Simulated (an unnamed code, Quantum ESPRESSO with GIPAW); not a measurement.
# Working through the 19F shielding tensor of BaLiF3

A GIPAW calculation (PBEsol, plane-wave PAW, Quantum ESPRESSO with GIPAW in a patched development version; no macroscopic shape term) gives this shielding tensor, in ppm and Cartesian axes, for one F site of BaLiF3 (atom 2; bound to Li2Ba4; site symmetry 4/mmm):

```
    264.20        0.00        0.00
      0.00      130.52        0.00
      0.00        0.00      264.20
```

The cell is the Pm-3m form of a database entry, static and at 0 K, with no spin-orbit coupling beside its heavy atoms.

To turn shieldings into shifts, lines fitted to measured solids are used. 19F: δ = (89.7 − σ) / 1.261, zero at CFCl3, fitted to 13 measured values, from BaF2, CdF2, InF3, K3YF6, KF, LiF, MgF2, NaF and YF3 and others, with a scatter of 7.2 ppm r.m.s. (this compound left out) (CaF2, LaF3 and ScF3 fall off this line, as semilocal functionals put their cations' empty d or f shells too low, and are left out), on σ without the shape term. Kinds of site that fitted badly were split off after the misses were seen, so the scatter is that of the points kept.

**Task.** Find the isotropic shielding, the principal values, span and skew, and the reduced anisotropy and asymmetry, and turn them into shifts.

1. The isotropic value is a third of the trace: (264.20 + 130.52 + 264.20) / 3 = 219.6 ppm.

2. Line positions depend to first order on the symmetric part alone, (σ + σᵀ)/2, which here differs from the tensor by rounding at most. Less the isotropic value it is

```
     44.56        0.00        0.00
      0.00      -89.12        0.00
      0.00        0.00       44.56
```

3. For this traceless matrix D, let p = tr(D²)/6 = 1986 and q = det(D)/2 = -88478. With φ = arccos(q / p^(3/2)) / 3 = 60.00°, the eigenvalues are 2√p cos(φ + 120°·m): 44.6, 44.6 and -89.1. So σ11 = 130.5, σ22 = 264.2 and σ33 = 264.2 ppm.

4. Span Ω = σ33 − σ11 = 133.7 ppm. Skew κ = 3(σ_iso − σ22)/Ω = -1.00.

5. In the Haeberlen order, zz is the value farthest from σ_iso (130.5), yy the nearest (264.2). The reduced anisotropy is σ_zz − σ_iso = -89.1 ppm and η = (σ_yy − σ_xx)/(σ_zz − σ_iso) = 0.00. η = 0 and κ = ±1 follow from the axis through the site.

6. On the shift scale δ = (89.7 − σ) / 1.261: δ_iso = -103.1 ppm, δ11 = -32.4, δ22 = -138.4, δ33 = -138.4 ppm. From the shielding alone, a static powder pattern of a rigid site has its edges at δ11 and δ33 and its peak at δ22; dipolar couplings among these abundant spins would blur it. The line's scatter, 7.2 ppm, is the least error to expect on δ_iso. The slope was fitted to isotropic values, so its use on principal values is an assumption.

Wall times in the study that this comes from, which may hold more runs than are used here (PBEsol, BaLiF3, 5 atoms, k-mesh 4×4×4, cutoff 55 Ry), all on 4 MPI ranks of Intel Xeon Platinum 8488C (Sapphire Rapids), shared host:

| program | run | wall time |
| --- | --- | --- |
| Quantum ESPRESSO's pw.x | SCF | 10 s |
| Quantum ESPRESSO's gipaw.x | NMR shieldings | 22 s |

Each time is that of one step. Some steps read the files of earlier runs, which need not all be listed here.

[Banner, clock, file and message-heading lines were taken out of the pw.x and gipaw.x logs.]

[Logs are printed without paths, hosts, clocks, repeated set-up lines and the standing remarks that a program may print on its own settings, such as how far it seeks lower states.]

[Hosts, paths, dates, database ids (printed as entryN), source tags and the programs' standing remarks are cut or masked in the printed files.]

[This study's Quantum ESPRESSO runs used a patched development version (8.0dev).]
